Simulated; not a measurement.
## I_O (0) in a 54-atom cell of CaO (Fm-3m)

Wanted: the geometry of I_O at charge 0 in CaO (Fm-3m), and the states that it brings. We take a cell of 54 host atoms with 1 O taken out and 1 I put in.

Method: plane-wave PAW DFT, r2SCAN; relaxation and single points of a defect supercell.

## Step 1: Starting point

The cell holds 54 atoms: 27 Ca, 26 O and 1 I. Its edges and angles: a = 10.173 Å, b = 10.173 Å, c = 10.173 Å, α = 60.0°, β = 60.0°, γ = 60.0°. It derives from CaO (space group Fm-3m). Nearest the centre at fractional (0.500, 0.500, 0.500): I28 at 0.00 Å, Ca51 at 2.40 Å, Ca47 at 2.40 Å, Ca35 at 2.40 Å, Ca45 at 2.40 Å, Ca29 at 2.40 Å, Ca33 at 2.40 Å, O22 at 3.39 Å.

As a file:

```xyz
54
Lattice="0.0000 7.1931 7.1931 7.1931 0.0000 7.1931 7.1931 7.1931 0.0000" Properties=species:S:1:pos:R:3 pbc="T T T"
Ca    0.0000    0.0000    0.0000
O     2.3977    2.3977    2.3977
Ca    2.3977    2.3977    0.0000
O     4.7954    4.7954    2.3977
Ca    4.7954    4.7954    0.0000
O     7.1931    7.1931    2.3977
Ca    2.3977    0.0000    2.3977
O     4.7954    2.3977    4.7954
Ca    4.7954    2.3977    2.3977
O     7.1931    4.7954    4.7954
Ca    7.1931    4.7954    2.3977
O     9.5908    7.1931    4.7954
Ca    4.7954    0.0000    4.7954
O     7.1931    2.3977    7.1931
Ca    7.1931    2.3977    4.7954
O     9.5908    4.7954    7.1931
Ca    9.5908    4.7954    4.7954
O    11.9885    7.1931    7.1931
Ca    0.0000    2.3977    2.3977
O     2.3977    4.7954    4.7954
Ca    2.3977    4.7954    2.3977
O     4.7954    7.1931    4.7954
Ca    4.7954    7.1931    2.3977
O     7.1931    9.5908    4.7954
Ca    2.3977    2.3977    4.7954
O     4.7954    4.7954    7.1931
Ca    4.7954    4.7954    4.7954
I     7.1931    7.1931    7.1931
Ca    7.1931    7.1931    4.7954
O     9.5908    9.5908    7.1931
Ca    4.7954    2.3977    7.1931
O     7.1931    4.7954    9.5908
Ca    7.1931    4.7954    7.1931
O     9.5908    7.1931    9.5908
Ca    9.5908    7.1931    7.1931
O    11.9885    9.5908    9.5908
Ca    0.0000    4.7954    4.7954
O     2.3977    7.1931    7.1931
Ca    2.3977    7.1931    4.7954
O     4.7954    9.5908    7.1931
Ca    4.7954    9.5908    4.7954
O     7.1931   11.9885    7.1931
Ca    2.3977    4.7954    7.1931
O     4.7954    7.1931    9.5908
Ca    4.7954    7.1931    7.1931
O     7.1931    9.5908    9.5908
Ca    7.1931    9.5908    7.1931
O     9.5908   11.9885    9.5908
Ca    4.7954    4.7954    9.5908
O     7.1931    7.1931   11.9885
Ca    7.1931    7.1931    9.5908
O     9.5908    9.5908   11.9885
Ca    9.5908    9.5908    9.5908
O    11.9885   11.9885   11.9885
```

The host's dielectric constants go in as inputs: 3.85 for the electrons alone, 16.67 with the ions, computed on the host (DFPT, PBEsol, on the r2SCAN cell), and a cell off the functional's own equilibrium shifts the ionic part.

The cell's shortest repeat is 10.2 Å.

The run is spin-polarised, with the moment locked to 1 μB.

## Step 2: Relaxation, r2SCAN

Each atom starts 0.05 Å or so off its site in a random direction: a symmetric start keeps its symmetry, and would miss off-centre moves and Jahn–Teller distortions. Forces are taken at one point at (¼, ¼, ¼). The electron count is odd, so at least one spin is unpaired; this run locks the moment at 1 μB.

Contents of q0_M1.relax/input.yaml:

```yaml
crystal:
  lattice:
    - [0.0, 2.39769239, 2.39769239]
    - [2.39769239, 0.0, 2.39769239]
    - [2.39769239, 2.39769239, 0.0]
  atoms:
    - { symbol: Ca, position: [0.0, 0.0, 0.0] }
    - { symbol: O, position: [0.5, 0.5, 0.5] }
  supercell: [3, 3, 3]
  defects: [{ substitution: { at: 27, symbol: I } }]
basis:
  ecutwfc: 500
  xc_grid: 2
hamiltonian:
  xc: r2scan
  pseudopotentials: { kind: paw, paw: { folder: soft_1 } }
kpoints:
  mp_grid: { grid: [1, 1, 1], shift: [0.25, 0.25, 0.25] }
magnetization:
  spin_polarized: true
  initial_magnetization: 1
  spin_locking: { lock_magnetization: hard }
scf:
  occupations: { method: fixed }
  max_iter: 60
output:
  forces: true
  charged_corrections: { epsilon: 3.85, static_epsilon: 16.67 }
relax:
  f_tol: 0.02
  max_steps: 80
  random_displacement: { amplitude: 0.05, seed: 7111 }
checkpoint:
  write: "../q0_M1.relax.run"
  compress: false
  write_wavefunctions: true
  write_every: 100000
```

Started as:

```sh
$ dft run input.yaml --threads 4 --pin off --max-ram 15073MiB --backend cpu --events-out ev --progress --plain --runs-dir out
```

Numbers of over 12 decimals in the logs are rounded to 6 here.

What it wrote:

```text
[... repeated set-up lines and file paths are left out, and long positions are rounded to six places ...]
Warning: This run holds its total moment fixed (magnetization.spin_locking.lock_magnetization: hard) and mixes its density by anderson or broyden (scf.mixing.algorithm, typed or taken by auto). [...]
Engine: dft, x86_64-unknown-linux-gnu
Pseudopotentials: kind: paw
Pseudopotential: Ca, paw, valence charge 10, recommended cutoff 500 eV (meta_gga), soft_1/Ca.paw
Pseudopotential: O, paw, valence charge 6, recommended cutoff 500 eV (meta_gga), soft_1/O.paw
Pseudopotential: I, paw, valence charge 17, recommended cutoff 500 eV (meta_gga), soft_1/I.paw
Functional definition: r2SCAN
  parameter k0 = 0.174
  parameter k1 = 0.065
  parameter a1 = 4.9479
  exchange = r2scan_x(k0 = k0, k1 = k1, a1 = a1)
  correlation = r2scan_c
Crystal: 54 atoms, lattice volume = 744.345 Å³
Basis set: ecut = 500 eV, 18883 PW (Γ), exchange–correlation on 150×150×150 points (8 copies of the dense FFT grid, shifted against one another)
Bands: 276, of which v1, the nominal top of the filled ones, is band 222 counted from 1 (221 counted from 0)
Symmetry: 1 space group operations
k-points: 1
Non-local potential: Ca, projectors of the file, l = 0: 3, l = 1: 2, l = 2: 2
Non-local potential: O, projectors of the file, l = 0: 2, l = 1: 2, l = 2: 1
Non-local potential: I, projectors of the file, l = 0: 2, l = 1: 2, l = 2: 2, l = 3: 1
PAW form: soft (Blöchl's): semilocal exchange-correlation on the pseudo side does not see the compensation charge
PAW frozen core: Ca, regenerated for the run's functional (the file was generated under x = pbe(κ = 0.804, μ = 0.219515), c = pbe(β = 0.066725))
PAW frozen core: O, regenerated for the run's functional (the file was generated under x = pbe(κ = 0.804, μ = 0.219515), c = pbe(β = 0.066725))
PAW frozen core: I, regenerated for the run's functional (the file was generated under x = pbe(κ = 0.804, μ = 0.219515), c = pbe(β = 0.066725))
PAW one-centre angular grid: Ca, 302 points (default); XC on 160 Gauss nodes
PAW one-centre angular grid: O, 302 points (default); XC on 160 Gauss nodes
PAW one-centre angular grid: I, 590 points (default); XC on 160 Gauss nodes
Initial density: superposition of atomic densities (chi_scale 0.1, normalization cell, long waves kept (reshape's long-wave potential 0.04 eV rms))
Starting moments: Σ|m| = 1 μB on 54 of 54 sites
Initial wavefunctions: pseudopotential atomic-orbital guess
Functional: x = r2scan, c = r2scan; τ floored in thin density (d = 2e-4 eV/Å³)
SCF iter   1: F=—  HF=-71589.859173 eV  |F-HF|=—  |Δ(HF+E_count)|=         —  Δρ=4.50e-2 (↑4.50e-2 ↓4.44e-2)  dr2=5.28e1  dr2_τ=3.52e-1  dr2_m=2.45e-2  M=1.000 μB ∫|m|=1.023 μB  β_m=1.20  ethr=3.10e-3  ⟨swp⟩=10.0  Hψ=2574  notcnv=0  defer=104
preconditioner: auto → Resta (q_TF=auto, 2.502 Å⁻¹)  ε∞=3.1  [insulator: Δε(μ)=0.011 eV  Ē_g=18.193 eV  n_scr=180 (ndim 8)  ℏωp=26.5 eV  f_vac=0.000  ε∞_Penn≈3.1]
spin=Collinear: Resta preconditioning applied to the charge; magnetization (m = ρ↑ − ρ↓) channel mixes plain (no charge-response kernel on spin).
SCF iter   2: F=—  HF=-71583.940230 eV  |F-HF|=—  |Δ(HF+E_count)|=    5.92e0  Δρ=1.92e-2 (↑1.92e-2 ↓1.92e-2)  dr2=1.16e1  dr2_τ=2.17e-1  dr2_m=1.27e-3  M=1.000 μB ∫|m|=1.074 μB  β_m=1.20  ethr=3.10e-3  ⟨swp⟩=5.0  Hψ=1132  notcnv=0  defer=104  κ⁻¹=1.0e0(r=1)
SCF iter   3: F=—  HF=-71583.408796 eV  |F-HF|=—  |Δ(HF+E_count)|=   5.31e-1  Δρ=1.20e-2 (↑1.19e-2 ↓1.20e-2)  dr2=4.76e0  dr2_τ=4.89e-2  dr2_m=1.92e-4  M=1.000 μB ∫|m|=1.082 μB  β_m=1.20  ethr=2.61e-3  ⟨swp⟩=3.0  Hψ=768  notcnv=0  defer=105  κ⁻¹=3.9e-2(r=2)
SCF iter   4: F=—  HF=-71584.531762 eV  |F-HF|=—  |Δ(HF+E_count)|=    1.12e0  Δρ=4.71e-3 (↑4.71e-3 ↓4.68e-3)  dr2=5.65e-1  dr2_τ=8.76e-3  dr2_m=3.31e-4  M=1.000 μB ∫|m|=1.091 μB  β_m=1.20  ethr=1.07e-3  ⟨swp⟩=5.0  Hψ=909  notcnv=0  defer=104  κ⁻¹=7.1e-3(r=3)
SCF iter   5: F=—  HF=-71584.702856 eV  |F-HF|=—  |Δ(HF+E_count)|=   1.71e-1  Δρ=2.91e-3 (↑2.91e-3 ↓2.89e-3)  dr2=1.58e-1  dr2_τ=3.53e-3  dr2_m=8.86e-5  M=1.000 μB ∫|m|=1.091 μB  β_m=1.20  ethr=1.27e-4  ⟨swp⟩=3.0  Hψ=763  notcnv=0  defer=105  κ⁻¹=9.1e-4(r=4)
SCF iter   6: F=—  HF=-71584.742799 eV  |F-HF|=—  |Δ(HF+E_count)|=   3.99e-2  Δρ=6.35e-4 (↑6.35e-4 ↓5.87e-4)  dr2=9.63e-3  dr2_τ=1.63e-4  dr2_m=1.98e-4  M=1.000 μB ∫|m|=1.086 μB  β_m=1.20  ethr=3.57e-5  ⟨swp⟩=5.0  Hψ=915  notcnv=0  defer=105  κ⁻¹=7.3e-5(r=5)
SCF iter   7: F=—  HF=-71584.746452 eV  |F-HF|=—  |Δ(HF+E_count)|=   3.65e-3  Δρ=4.85e-4 (↑4.85e-4 ↓3.78e-4)  dr2=5.80e-3  dr2_τ=6.32e-5  dr2_m=7.62e-5  M=1.000 μB ∫|m|=1.084 μB  β_m=1.20  ethr=2.17e-6  ⟨swp⟩=3.0  Hψ=1164  notcnv=0  defer=105  κ⁻¹=3.3e-5(r=6)
SCF iter   8: F=—  HF=-71584.747916 eV  |F-HF|=—  |Δ(HF+E_count)|=   1.46e-3  Δρ=3.96e-4 (↑3.96e-4 ↓2.99e-4)  dr2=4.52e-3  dr2_τ=2.67e-5  dr2_m=3.29e-5  M=1.000 μB ∫|m|=1.083 μB  β_m=1.20  ethr=1.31e-6  ⟨swp⟩=4.0  Hψ=1067  notcnv=0  defer=105  κ⁻¹=7.0e-6(r=7)
SCF iter   9: F=—  HF=-71584.748475 eV  |F-HF|=—  |Δ(HF+E_count)|=   5.60e-4  Δρ=2.56e-4 (↑2.56e-4 ↓2.24e-4)  dr2=2.31e-3  dr2_τ=9.20e-6  dr2_m=8.12e-6  M=1.000 μB ∫|m|=1.082 μB  β_m=1.20  ethr=1.02e-6  ⟨swp⟩=4.0  Hψ=1052  notcnv=0  defer=105  κ⁻¹=4.4e-6(r=8)
SCF iter  10: F=—  HF=-71584.748453 eV  |F-HF|=—  |Δ(HF+E_count)|=   2.18e-5  Δρ=1.28e-4 (↑1.28e-4 ↓1.10e-4)  dr2=4.41e-4  dr2_τ=4.84e-6  dr2_m=1.98e-5  M=1.000 μB ∫|m|=1.081 μB  β_m=1.20  ethr=5.21e-7  ⟨swp⟩=4.0  Hψ=1069  notcnv=0  defer=105  κ⁻¹=5.1e-6(r=8)
SCF iter  11: F=—  HF=-71584.748558 eV  |F-HF|=—  |Δ(HF+E_count)|=   1.04e-4  Δρ=7.60e-5 (↑7.60e-5 ↓6.60e-5)  dr2=1.51e-4  dr2_τ=1.88e-6  dr2_m=5.33e-6  M=1.000 μB ∫|m|=1.081 μB  β_m=1.20  ethr=9.96e-8  ⟨swp⟩=3.5  Hψ=1058  notcnv=0  defer=105  κ⁻¹=4.0e-6(r=8)
SCF iter  12: F=—  HF=-71584.748615 eV  |F-HF|=—  |Δ(HF+E_count)|=   5.71e-5  Δρ=3.58e-5 (↑3.58e-5 ↓3.06e-5)  dr2=2.45e-5  dr2_τ=4.57e-7  dr2_m=2.05e-6  M=1.000 μB ∫|m|=1.081 μB  β_m=1.20  ethr=3.41e-8  ⟨swp⟩=4.0  Hψ=1069  notcnv=0  defer=105  κ⁻¹=6.2e-5(r=8)
SCF iter  13: F=—  HF=-71584.748633 eV  |F-HF|=—  |Δ(HF+E_count)|=   1.77e-5  Δρ=2.82e-5 (↑2.82e-5 ↓1.64e-5)  dr2=1.68e-5  dr2_τ=1.37e-7  dr2_m=9.86e-7  M=1.000 μB ∫|m|=1.081 μB  β_m=1.20  ethr=2.26e-9  ⟨swp⟩=6.5  Hψ=2042  notcnv=0  κ⁻¹=1.7e-5(r=8)
SCF iter  14: F=—  HF=-71584.748636 eV  |F-HF|=—  |Δ(HF+E_count)|=   3.19e-6  Δρ=2.08e-5 (↑2.08e-5 ↓1.33e-5)  dr2=9.97e-6  dr2_τ=6.44e-8  dr2_m=4.10e-7  M=1.000 μB ∫|m|=1.081 μB  β_m=1.20  ethr=2.26e-9  ⟨swp⟩=3.5  Hψ=1969  notcnv=0  κ⁻¹=2.0e-4(r=8)
[...]
relax step   9: F+E_penalty+E_count = -71592.53007559 eV  Δ(F+E_penalty+E_count) = +2.392e-3 eV  max|allowed force component| = 5.553e-2 eV/Å  Δτ_max = 0.0105 Å  (10 SCF iters, rejected (line search))
relax step  10: F+E_penalty+E_count = -71592.53306894 eV  Δ(F+E_penalty+E_count) = -6.011e-4 eV  max|allowed force component| = 1.010e-2 eV/Å  Δτ_max = 0.0031 Å  (10 SCF iters, accepted)
SCF iter   1: F=—  HF=-71592.531223 eV  |F-HF|=—  |Δ(HF+E_count)|=         —  Δρ=1.27e-4 (↑1.27e-4 ↓9.69e-5)  dr2=3.71e-4  dr2_τ=6.14e-4  dr2_m=1.09e-5  M=1.000 μB ∫|m|=1.118 μB  β_m=1.20  ethr=6.56e-7  ⟨swp⟩=6.0  Hψ=1418  notcnv=0  defer=105
SCF iter   2: F=—  HF=-71592.531733 eV  |F-HF|=—  |Δ(HF+E_count)|=   5.10e-4  Δρ=8.67e-5 (↑8.67e-5 ↓6.48e-5)  dr2=2.11e-4  dr2_τ=2.03e-6  dr2_m=2.09e-6  M=1.000 μB ∫|m|=1.118 μB  β_m=1.20  ethr=8.37e-8  ⟨swp⟩=2.0  Hψ=1025  notcnv=0  defer=105  κ⁻¹=1.0e0(r=1)
SCF iter   3: F=—  HF=-71592.531716 eV  |F-HF|=—  |Δ(HF+E_count)|=   1.72e-5  Δρ=5.75e-5 (↑5.75e-5 ↓5.14e-5)  dr2=1.12e-4  dr2_τ=6.99e-7  dr2_m=1.23e-7  M=1.000 μB ∫|m|=1.118 μB  β_m=1.20  ethr=4.76e-8  ⟨swp⟩=2.5  Hψ=771  notcnv=0  defer=105  κ⁻¹=3.8e-2(r=2)
SCF iter   4: F=—  HF=-71592.531713 eV  |F-HF|=—  |Δ(HF+E_count)|=   3.30e-6  Δρ=3.12e-5 (↑2.09e-5 ↓3.12e-5)  dr2=2.27e-5  dr2_τ=2.19e-7  dr2_m=2.70e-7  M=1.000 μB ∫|m|=1.118 μB  β_m=1.20  ethr=2.54e-8  ⟨swp⟩=2.0  Hψ=840  notcnv=0  defer=104  κ⁻¹=6.7e-3(r=3)
SCF iter   5: F=—  HF=-71592.533186 eV  |F-HF|=—  |Δ(HF+E_count)|=   1.47e-3  Δρ=8.57e-6 (↑8.57e-6 ↓7.95e-6)  dr2=1.70e-6  dr2_τ=2.85e-8  dr2_m=1.27e-8  M=1.000 μB ∫|m|=1.118 μB  β_m=1.20  ethr=5.12e-9  ⟨swp⟩=2.5  Hψ=761  notcnv=0  defer=103  κ⁻¹=6.4e-4(r=4)
SCF iter   6: F=—  HF=-71592.533186 eV  |F-HF|=—  |Δ(HF+E_count)|=   5.79e-9  Δρ=3.98e-6 (↑3.93e-6 ↓3.98e-6)  dr2=3.93e-7  dr2_τ=5.28e-9  dr2_m=1.24e-8  M=1.000 μB ∫|m|=1.118 μB  β_m=1.20  ethr=3.84e-10  ⟨swp⟩=2.5  Hψ=838  notcnv=0  defer=103  κ⁻¹=1.9e-4(r=5)
SCF iter   7: F=—  HF=-71592.533186 eV  |F-HF|=—  |Δ(HF+E_count)|=   1.58e-7  Δρ=2.14e-6 (↑2.14e-6 ↓2.09e-6)  dr2=8.59e-8  dr2_τ=1.56e-9  dr2_m=5.69e-9  M=1.000 μB ∫|m|=1.118 μB  β_m=1.20  ethr=2.26e-11  ⟨swp⟩=4.0  Hψ=1599  notcnv=0  κ⁻¹=8.3e-5(r=6)
SCF iter   8: F=-71592.533186 eV  HF=-71592.533186 eV  |F-HF|=4.38e-9  |Δ(HF+E_count)|=   7.26e-8  Δρ=1.05e-6 (↑9.77e-7 ↓1.05e-6)  dr2=1.31e-8  dr2_τ=4.74e-10  dr2_m=1.75e-10  M=1.000 μB ∫|m|=1.118 μB  ethr=1.94e-11  ⟨swp⟩=4.0  Hψ=1600  notcnv=0
SCF 11 converged in 8 iterations: F = -71592.533186 eV  dr2 = 1.31e-8
relax step  11: F+E_penalty+E_count = -71592.53318622 eV  Δ(F+E_penalty+E_count) = -1.173e-4 eV  max|allowed force component| = 6.671e-3 eV/Å  Δτ_max = 0.0025 Å  (8 SCF iters, accepted)
NSCF: frozen V_eff on 1 k-points
the band table was solved once a step of the walk had ended and its energy, with any forces and stress, was formed, with the checks that follow a solve (2540 applications of the Hamiltonian). They found nothing against the state; [...]
iter 1 solved again at ethr=2.96e-12 eV; its pass at ethr=3.10e-3 eV (dr2=1.31e-8 eV) is discarded
SCF iter   1: F=—  HF=-71592.533186 eV  |F-HF|=—  |Δ(HF+E_count)|=         —  Δρ=1.05e-6 (↑9.78e-7 ↓1.05e-6)  dr2=1.31e-8  dr2_τ=4.73e-10  dr2_m=1.76e-10  M=1.000 μB ∫|m|=1.118 μB  β_m=1.20  ethr=2.96e-12  ⟨swp⟩=3.0  Hψ=1993  notcnv=0
SCF iter   2: F=-71592.533186 eV  HF=-71592.533186 eV  |F-HF|=4.05e-9  |Δ(HF+E_count)|=   1.67e-9  Δρ=7.49e-7 (↑7.49e-7 ↓7.25e-7)  dr2=7.66e-9  dr2_τ=2.72e-10  dr2_m=1.83e-11  M=1.000 μB ∫|m|=1.118 μB  ethr=2.95e-12  ⟨swp⟩=2.0  Hψ=1000  notcnv=0
SCF 12 converged in 2 iterations: F = -71592.533186 eV  dr2 = 7.66e-9
NSCF: frozen V_eff on 1 k-points
the band table was solved once a step of the walk had ended and its energy, with any forces and stress, was formed, with the checks that follow a solve (1804 applications of the Hamiltonian). They found nothing against the state; [...]
SCF converged after 2 iterations
Stability not checked: this state was not tested for a lower state beside it, because the mixer in use, unlike msr1, does not test its closes by its own steps (another_mixer; see scf.mixing.algorithm and scf.lower_state_search)
Magnetization: 1.0000 μB (222.0000 up, 221.0000 down)
Absolute magnetization: 1.1202 μB (∫|ρ↑−ρ↓|, with the PAW one-centre terms)
Spin contamination: 0.0004 ħ² per cell (⟨S²⟩ above its minimum at these occupations)
Per-site moments (μB) at R_I (Å): [(0.00801335, 0.956155), (-0.000926769, 0.987480), (0.013960, 0.977151), [... 51 left out ...]
Free energy (F): -71592.533186 eV
Harris-Foulkes:  -71592.533186 eV  (|F-HF|=4.05e-9)
Internal energy: -71592.533186 eV  (E = F + TS)
E sigma→0 (E₀):  -71592.533186 eV
Fermi energy:    12.353768 (↑ 12.353768, ↓ 7.847282) eV
--- Per-component energies (eV) ---
  E_band       = -3194.783771
  E_kinetic    = 11549.405815
  E_local      = -25151.758834  (includes V_loc(G=0)·N_el)
  E_nonlocal   = 3887.544982
  E_hartree    = 8585.686303
  E_xc         = -5444.185070
  E_vxc        = -7724.456147  (∫ρ·V_xc dr)
  E_paw        = -32614.261943  (= ΣΔE_a)
  E_vpaw       = -3398.788029  (= ΣTr[D̂ρ^β])
  E_aug_tail   = 0.006392  (compensation charges beyond the density's cutoff)
  E_vtau       = 471.889468  (kinetic-family band-sum trace: ∫τ·v_τ [+ j·A + Jᵃ·Aᵃ] dr)
  E_ewald      = -32398.255483
  E_core_change = -6.715348  (= ΣΔE_core)
  E_smearing   = -0.000000  (= −TS)
  E_closure    = -0.000000  (closes the sum)
  Σ components = -71592.533186   (vs F -71592.533186, Δ=0.00e0)
--- Forces (eV/Å), atoms counted from 1 ---
  atom   1  Ca     0.00131239    -0.00021443     0.00164109
  atom   2  O      0.00195135    -0.00210184     0.00093977
  [... 9 atoms left out ...]
  atom  12  O      0.00179902     0.00012014     0.00195079
  [... 15 atoms left out ...]
  atom  28  I     -0.00158464    -0.00189097    -0.00262110
  atom  29  Ca    -0.00178695     0.00198955    -0.00241890
  atom  30  O      0.00594643    -0.00267047     0.00128011
  [... 1 atom left out ...]
  atom  32  O      0.00065009    -0.00082698    -0.00244316
  atom  33  Ca     0.00207342     0.00451121    -0.00121445
  [... 1 atom left out ...]
  atom  35  Ca    -0.00372931    -0.00166128    -0.00145406
  [... 9 atoms left out ...]
  atom  45  Ca     0.00300363    -0.00120055     0.00089004
  [... 1 atom left out ...]
  atom  47  Ca    -0.00114273    -0.00325719    -0.00245749
  [... 3 atoms left out ...]
  atom  51  Ca     0.00031268     0.00042305     0.00165240
  [... 3 atoms left out ...]
  max |Σ_I F_I| component: 2.66e-2 eV/Å
--- Band table (eV) ---
  k-point 0 ↑: bands = ["-37.1134", "-37.1133", "-37.0795", "-37.0752", [... 268 left out ...] "16.1738", "16.1998", "16.2258", "16.2497"]
  k-point 0 ↓: bands = ["-37.1137", "-37.1137", "-37.0795", "-37.0737", [... 268 left out ...] "16.2148", "16.2490", "16.2534", "16.2750"]
--- Relaxed structure (11 steps of the walk, 9 accepted, 0 SCFs on fresh bases) ---
  F+E_penalty+E_count = -71592.53318622 eV   max|allowed force component| = 6.671e-3 eV/Å
  atoms:
    - { symbol: Ca, position: [-0.000400, 0.000193, 0.000106] }
    - { symbol: O, position: [0.165816, 0.166452, 0.166418] }
    [... 9 atoms left out ...]
    - { symbol: O, position: [0.164031, 0.500171, 0.835649] }
    [... 15 atoms left out ...]
    - { symbol: I, position: [0.499642, 0.500208, 0.500115] }
    - { symbol: Ca, position: [0.310371, 0.312520, 0.688955] }
    - { symbol: O, position: [0.500339, 0.500044, 0.835527] }
    [... 1 atom left out ...]
    - { symbol: O, position: [0.499620, 0.835761, 0.164584] }
    - { symbol: Ca, position: [0.311832, 0.689090, 0.310918] }
    [... 1 atom left out ...]
    - { symbol: Ca, position: [0.310718, 0.687997, 0.689291] }
    [... 9 atoms left out ...]
    - { symbol: Ca, position: [0.688447, 0.310955, 0.312386] }
    [... 1 atom left out ...]
    - { symbol: Ca, position: [0.688785, 0.311323, 0.687931] }
    [... 3 atoms left out ...]
    - { symbol: Ca, position: [0.687327, 0.689431, 0.311227] }
    [... 3 atoms left out ...]
```

Wall time 10 min (4 threads of Intel Xeon Platinum 8259CL at 2.50GHz (Skylake/Cascade Lake), shared host); peak memory 3.4 GiB; 38 min of CPU time.

Relaxation path:

```tsv
step	energy less that of the first step (eV)	largest force component (eV/Å)
1	0.0000	9.2199
2	-5.9541	3.4302
3	-7.6421	0.5816
4	-7.7757	0.0931
5	-7.7815	0.0282
6	-7.7824	0.0209
7	-7.7788	0.0849
8	-7.7838	0.0180
9	-7.7814	0.0555
10	-7.7844	0.0101
11	-7.7845	0.0067
```

Relaxation steps 7, 9 were tried and not accepted.

The atoms that moved most (Å, from the sites as typed, ahead of the random displacement, the mean shift of all atoms taken out):

```tsv
atom	dx	dy	dz	length
Ca47	-0.008	0.314	0.002	0.314
Ca45	-0.314	0.008	-0.003	0.314
Ca51	0.002	-0.008	0.314	0.314
Ca35	0.314	0.002	-0.008	0.314
Ca33	-0.002	-0.314	0.008	0.314
Ca29	0.008	-0.003	-0.313	0.313
O42	0.005	0.080	-0.007	0.080
O38	-0.080	-0.006	0.007	0.080
```

The largest force component ends at 0.0067 eV/Å, within the tolerance of 0.02 eV/Å. The energy fell by 7.78 eV, counted from the randomly displaced start.

Neighbours of I28 at the end:

```tsv
atom	distance (Å)
Ca51	2.711
Ca47	2.712
Ca29	2.712
Ca35	2.712
Ca45	2.712
Ca33	2.712
O40	3.413
O32	3.413
O12	3.414
O30	3.415
O46	3.415
O26	3.415
O34	3.415
O22	3.416
O10	3.417
O44	3.420
```

[end of part 1 of 2]

[Logs are printed without paths, hosts, clocks, repeated set-up lines and the standing remarks that a program may print on its own settings, such as how far it seeks lower states.]

[Hosts, paths, dates, database ids (printed as entryN), source tags and the programs' standing remarks are cut or masked in the printed files.]

[A defect's name tells the site on which it was built; relaxed atoms can leave that site.]

[For some hosts the program warned that the k-mesh of the response run may be too coarse for force constants and the static dielectric constant; such warnings are not shown here.]
